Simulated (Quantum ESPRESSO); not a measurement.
# Core-hole calculation of the O K edge in RbHO (P2_1/m), part 2 of 4

What does one-electron theory with a core hole give for the O K edge of RbHO (P2_1/m)?

Quantum ESPRESSO 7.5; X-ray absorption near-edge structure, plane-wave PAW PBEsol, one-electron final states by a Lanczos continued fraction.

So far. Step 2 (The field without a hole): The mesh shows a gap of 3.17 eV, so the hole is first treated in a charged cell, without the excited electron. Step 3 (Spectrum without a core hole, O atom 3): Main maxima below 24 eV (height): 3.2 eV (1.58), 6.4 eV (1.60), 8.0 eV (1.38), 10.8 eV (0.97), 15.9 eV (1.39) and 22.7 eV (0.81). A K edge sees empty p states on the absorber.

### 5. Reference energy of the supercell

Level of this step: plane-wave PAW DFT, PBEsol, scalar-relativistic, self-consistent field (Quantum ESPRESSO).

The photon energy needs a difference of total energies, so the cell and mesh of the coming hole run are first run without a hole.

File scf.in:

```
&control
   calculation='scf', prefix='x', pseudo_dir='../pp', outdir='tmp', tprnfor=.true.
/
&system
   ibrav=0, nat=12, ntyp=3, nbnd=36
   ecutwfc=50, ecutrho=360
   occupations='fixed'
/
&electrons
   conv_thr=1.2e-07, electron_maxstep=120
   mixing_beta=0.5
/
ATOMIC_SPECIES
Rb 1.0 Rb.pbesol-spn-kjpaw.UPF
O 1.0 O.pbesol-n-kjpaw.UPF
H 1.0 H.pbesol-n-kjpaw.UPF
CELL_PARAMETERS angstrom
  -4.17235912 4.15620205 0.00000000
  -4.17235912 -4.15620205 0.00000000
  2.71667724 0.00000000 5.77172594
ATOMIC_POSITIONS crystal
Rb   0.31752772 0.56752772 0.71171869
Rb   0.81752773 0.06752772 0.71171869
Rb   0.18247227 0.93247227 0.28828131
Rb   0.68247227 0.43247228 0.28828131
O    0.15457447 0.40457447 0.23010741
O    0.65457447 0.90457447 0.23010741
O    0.34542553 0.09542553 0.76989259
O    0.84542553 0.59542553 0.76989259
H    0.15274961 0.40274961 0.07765031
H    0.65274961 0.90274961 0.07765031
H    0.34725039 0.09725040 0.92234969
H    0.84725039 0.59725039 0.92234969
K_POINTS automatic
3 3 3 0 0 0
```

Run with:

```console
OMP_NUM_THREADS=1 mpirun --oversubscribe --bind-to none -np 4 pw.x -nk 4 -in scf.in > scf.out
```

Log:

```text
     [... banner and references ...]
[banner, memory and clock lines left out]
Found identity + ( -0.5000  0.5000  0.0000) symmetry
     This is a supercell, fractional translations are disabled
     using ibrav=0 with symmetry is DISCOURAGED, use correct ibrav instead

     G-vector sticks info

     bravais-lattice index     =            0
     lattice parameter (alat)  =      11.1290  a.u.
     unit-cell volume          =    1350.8609 (a.u.)^3
     number of atoms/cell      =           12
[...]
Forces acting on atoms (cartesian axes, Ry/au):

     atom    1 type  1   force =     0.00049666   -0.00000015   -0.00108923
     atom    2 type  1   force =     0.00049699    0.00000010   -0.00108894
     atom    3 type  1   force =    -0.00049699   -0.00000010    0.00108894
[...]
atom   11 type  3   force =     0.00771957    0.00000001    0.01725738
     atom   12 type  3   force =     0.00771832   -0.00000021    0.01725444

     Total force =     0.057184     Total SCF correction =     0.000135

     XML data file, charge density, pseudopotentials, collected wavefunctions
[key lines of the parts left out:]
!    total energy              =   -1114.45356575 Ry
convergence has been achieved in  16 iterations
```

Run time: 66 s. Hardware: 4 MPI ranks of Intel Xeon Platinum 8259CL at 2.50GHz (Skylake/Cascade Lake), shared host; peak memory 0.32 GiB.

Reference energy: -332527.387 eV with the cores included.

### 6. The atom with a core hole

The final state has one core electron fewer, so a PAW data set is made for an atom with that hole.

File O.pbesol-n-kjpaw-1sch.ld1.in:

```
&input
   title='O', zed=8., rel=1, iswitch=3, dft='PBESOL',
   config='1s1 2s2 2p5'
/
&inputp
   file_pseudopw='O.pbesol-n-kjpaw-1sch.UPF', author='',
   lpaw=.true.,
   pseudotype=3,
   lloc=-1,
   rcloc=1.1,
   which_augfun='PSQ',
   rmatch_augfun_nc=.true.,
   nlcc=.true.,
   new_core_ps=.true.,
   rcore=0.7,
   tm=.true.,
   zval=7,
   lgipaw_reconstruction=.true., use_paw_as_gipaw=.true.
/
4
2S  1  0  2.00  0.00  1.00  1.30  0.0
2S  1  0  0.00  1.00  1.00  1.30  0.0
2P  2  1  5.00  0.00  0.90  1.35  0.0
2P  2  1  0.00  0.05  0.90  1.35  0.0
```

Run with:

```console
ld1.x < O.pbesol-n-kjpaw-1sch.ld1.in > O.pbesol-n-kjpaw-1sch.ld1.out
```

Log:

```text
     [... banner and references ...]
PAW data will be used for GIPAW calculation
     --------------------------- All-electron run ----------------------------

     O
     scalar relativistic calculation

     atomic number is  8.00
     dft =PBESOL   lsd =0 sic =0 latt =0  beta=0.20 tr2=1.0E-14
     Exchange-correlation= PBESOL
                           (   1   4  10   8   0   0   0)
     mesh =1095 r(mesh) =  99.04343 a.u. xmin = -7.00 dx = 0.01250
     1 Ry =  13.60569312 eV, c = 137.03599908

     n l     nl                  e(Ry)          e(Ha)          e(eV)
     1 0     1S 1( 1.00)       -42.0918       -21.0459      -572.6886
     2 0     2S 1( 2.00)        -1.9341        -0.9671       -26.3152
     2 1     2P 1( 5.00)        -0.8492        -0.4246       -11.5534

     final scf error:  8.2E-15 reached in  21 iterations

     Etot =    -110.333738 Ry,     -55.166869 Ha,   -1501.166978 eV

     Ekin =     109.962805 Ry,      54.981402 Ha,    1496.120179 eV
     Encl =    -271.267939 Ry,    -135.633970 Ha,   -3690.788338 eV
     Eh   =      64.057535 Ry,      32.028767 Ha,     871.547163 eV
     Exc  =     -13.086138 Ry,      -6.543069 Ha,    -178.045982 eV

     normalization and overlap integrals

     s(1S/1S) =  1.000000  <r> =   0.1927  <r2> =    0.0500  r(max) =   0.1266
     s(1S/2S) = -0.000242
     s(2S/2S) =  1.000000  <r> =   1.0681  <r2> =    1.3914  r(max) =   0.8151
     s(2P/2P) =  1.000000  <r> =   1.0976  <r2> =    1.6046  r(max) =   0.7104

     ------------------------ End of All-electron run ------------------------

     --------------------- Generating PAW atomic setup --------------------

      Generating local potential from pseudized AE potential:
      Matching radius rcloc =   1.1000

[...]
(   1   4  10   8   0   0   0)
     mesh =1095 r(mesh) =  99.04343 a.u. xmin = -7.00 dx = 0.01250
     1 Ry =  13.60569312 eV, c = 137.03599908

     n l     nl                  e(Ry)          e(Ha)          e(eV)
[...]
final scf error:  8.2E-15 reached in  21 iterations

     Etot =    -110.333738 Ry,     -55.166869 Ha,   -1501.166978 eV

     Ekin =     109.962805 Ry,      54.981402 Ha,    1496.120179 eV
     Encl =    -271.267939 Ry,    -135.633970 Ha,   -3690.788338 eV
     Eh   =      64.057535 Ry,      32.028767 Ha,     871.547163 eV
     Exc  =     -13.086138 Ry,      -6.543069 Ha,    -178.045982 eV

     normalization and overlap integrals

     s(1S/1S) =  1.000000  <r> =   0.1927  <r2> =    0.0500  r(max) =   0.1266
     s(1S/2S) = -0.000242
     s(2S/2S) =  1.000000  <r> =   1.0681  <r2> =    1.3914  r(max) =   0.8151
     s(2P/2P) =  1.000000  <r> =   1.0976  <r2> =    1.6046  r(max) =   0.7104

     ------------------------ End of All-electron run ------------------------

     ---------------------- Testing the pseudopotential ----------------------

     O
     scalar relativistic calculation

     atomic number is  8.00   valence charge is  7.00
     dft = SLA  PW   PSX  PSC   lsd =0 sic =0 latt =0  beta=0.20 tr2=1.0E-14
     mesh =1095 r(mesh) =  99.04343 xmin = -7.00 dx = 0.01250

     n l     nl             e AE (Ry)        e PS (Ry)    De AE-PS (Ry)
     1 0     2S   1( 2.00)       -1.93413       -1.93414        0.00000
     2 1     2P   1( 5.00)       -0.84916       -0.84916        0.00001

     eps = 5.7E-15  iter =  4

     Etot =    -110.333738 Ry,     -55.166869 Ha,   -1501.166978 eV
     Etotps =   -51.199817 Ry,     -25.599909 Ha,    -696.609003 eV

     Ekin =      48.281940 Ry,      24.140970 Ha,     656.909256 eV
     Encl =    -128.188769 Ry,     -64.094385 Ha,   -1744.097059 eV
     Ehrt =      41.793146 Ry,      20.896573 Ha,     568.624721 eV
     Ecxc =     -13.086134 Ry,      -6.543067 Ha,    -178.045921 eV
     (Ecc =      -0.074215 Ry,      -0.037107 Ha,      -1.009745 eV)

     ---------------------- End of pseudopotential test ----------------------
```

It took 0.88 s on 1 MPI rank; peak memory 0.12 GiB.

Removing the core electron and adding it to the valence shell costs the free atom 532.9 eV.

### 7. Supercell with FCH, O atom 3

The holes are 5.9 Å apart. The excited electron is left out and a uniform background balances the charge.

Edit scf.in of step 5 so:

```diff
@@ -4,5 +4,6 @@
 &system
-   ibrav=0, nat=12, ntyp=3, nbnd=36
+   ibrav=0, nat=12, ntyp=4, nbnd=36
    ecutwfc=50, ecutrho=360
    occupations='fixed'
+   tot_charge=1
 /
@@ -14,2 +15,3 @@
 Rb 1.0 Rb.pbesol-spn-kjpaw.UPF
+O0 1.0 O.pbesol-n-kjpaw-1sch.UPF
 O 1.0 O.pbesol-n-kjpaw.UPF
@@ -25,3 +27,3 @@
 Rb   0.68247227 0.43247228 0.28828131
-O    0.15457447 0.40457447 0.23010741
+O0   0.15457447 0.40457447 0.23010741
 O    0.65457447 0.90457447 0.23010741
```

Run with:

```console
OMP_NUM_THREADS=1 mpirun --oversubscribe --bind-to none -np 4 pw.x -nk 4 -in scf.in > scf.out
```

Log:

```text
     [... banner and references ...]
[banner, memory and clock lines left out]
using ibrav=0 with symmetry is DISCOURAGED, use correct ibrav instead

     G-vector sticks info

     bravais-lattice index     =            0
     lattice parameter (alat)  =      11.1290  a.u.
     unit-cell volume          =    1350.8609 (a.u.)^3
     number of atoms/cell      =           12
     number of atomic types    =            4
     number of electrons       =        64.00
     number of Kohn-Sham states=           36
     kinetic-energy cutoff     =      50.0000  Ry
     charge density cutoff     =     360.0000  Ry
     scf convergence threshold =      1.2E-07
     mixing beta               =       0.5000
     number of iterations used =            8  plain     mixing
     Exchange-correlation= SLA  PW   PSX  PSC
                           (   1   4  10   8   0   0   0)

     celldm(1)=  11.128962  celldm(2)=   0.000000  celldm(3)=   0.000000
     celldm(4)=   0.000000  celldm(5)=   0.000000  celldm(6)=   0.000000

     crystal axes: (cart. coord. in units of alat)
               a(1) = (  -0.708477   0.705734   0.000000 )
               a(2) = (  -0.708477  -0.705734   0.000000 )
               a(3) = (   0.461299   0.000000   0.980054 )

     reciprocal axes: (cart. coord. in units 2 pi/alat)
               b(1) = ( -0.705739  0.708483  0.332182 )
               b(2) = ( -0.705739 -0.708483  0.332182 )
               b(3) = (  0.000000  0.000000  1.020352 )

     PseudoPot. #1 for Rb:     Pseudo is Projector augmented-wave + core cor, Zval =  9.0

     ../pp/O.pbesol-n-kjpaw-1sch.UPF
     Pseudo is Projector augmented-wave + core cor, Zval =  7.0
     Shape of augmentation charge: PSQ
[...]
Davidson diagonalization with overlap
     ethr =  6.52E-09,  avg # of iterations =  2.0

     total energy              =   -1125.17996136 Ry
     estimated scf accuracy    <       0.00000049 Ry

     iteration # 15     ecut=    50.00 Ry     beta= 0.50
     Davidson diagonalization with overlap
     ethr =  7.68E-10,  avg # of iterations =  4.8

     End of self-consistent calculation

          k = 0.0000 0.0000 0.0000 (  8091 PWs)   bands (ev):

   -21.6513 -21.5821 -21.2068 -20.9082 -19.8352 -13.0567 -13.0348 -12.8329
    -6.9558  -6.2258  -6.2198  -5.8311  -5.7438  -5.6756  -5.6728  -5.3821
    -5.3431  -5.2185  -5.0451  -4.9880  -4.9639  -3.0171  -2.9919  -0.3488
    -0.2727  -0.0161   3.3335   3.3382   3.4498   3.4522   3.5933   3.6558
     6.1788   8.5096   9.1178   9.6220

     [... bands of 9 further k-points ...]

     highest occupied, lowest unoccupied level (ev):     3.6987    6.1788

!    total energy              =   -1125.17996149 Ry
     total all-electron energy =    -24401.310185 Ry
     estimated scf accuracy    <          7.1E-09 Ry

     The total energy is the sum of the following terms:
     one-electron contribution =    -109.68848746 Ry
     hartree contribution      =      85.86018173 Ry
     xc contribution           =    -110.61107818 Ry
     ewald contribution        =    -245.31158693 Ry
     one-center paw contrib.   =    -745.42899066 Ry

     convergence has been achieved in  15 iterations

     Forces acting on atoms (cartesian axes, Ry/au):

     atom    1 type  1   force =    -0.00531160   -0.00000000    0.01434019
     atom    2 type  1   force =     0.00782540    0.00000000   -0.01256588
     atom    3 type  1   force =    -0.00092748   -0.00091100    0.00698308
[...]
atom   11 type  4   force =     0.01166531    0.01371008    0.01616370
     atom   12 type  4   force =     0.01166531   -0.01371008    0.01616370

     Total force =     0.073670     Total SCF correction =     0.000089

     XML data file, charge density, pseudopotentials, collected wavefunctions
```

Wall time 53 s (4 MPI ranks); peak memory 0.32 GiB; 3.5 min of CPU time.

Energy with the hole: -331996.738 eV, cores included.

[end of part 2 of 4]

[Banner, clock and machine lines of the logs are left out without a mark of their own.]

[Logs are printed without paths, hosts, clocks, repeated set-up lines and the standing remarks that a program may print on its own settings, such as how far it seeks lower states.]

[Hosts, paths, dates, database ids (printed as entryN), source tags and the programs' standing remarks are cut or masked in the printed files.]

[Lists of maxima count a maximum above −3 eV only where it reaches 4 % of the highest in the window and stands out from its surroundings by 2 % of it (1.5 % where it reaches 55 %); shoulders and weaker maxima are passed over, and of the rest the first, up to two pre-edge ones and the few strongest are named.]
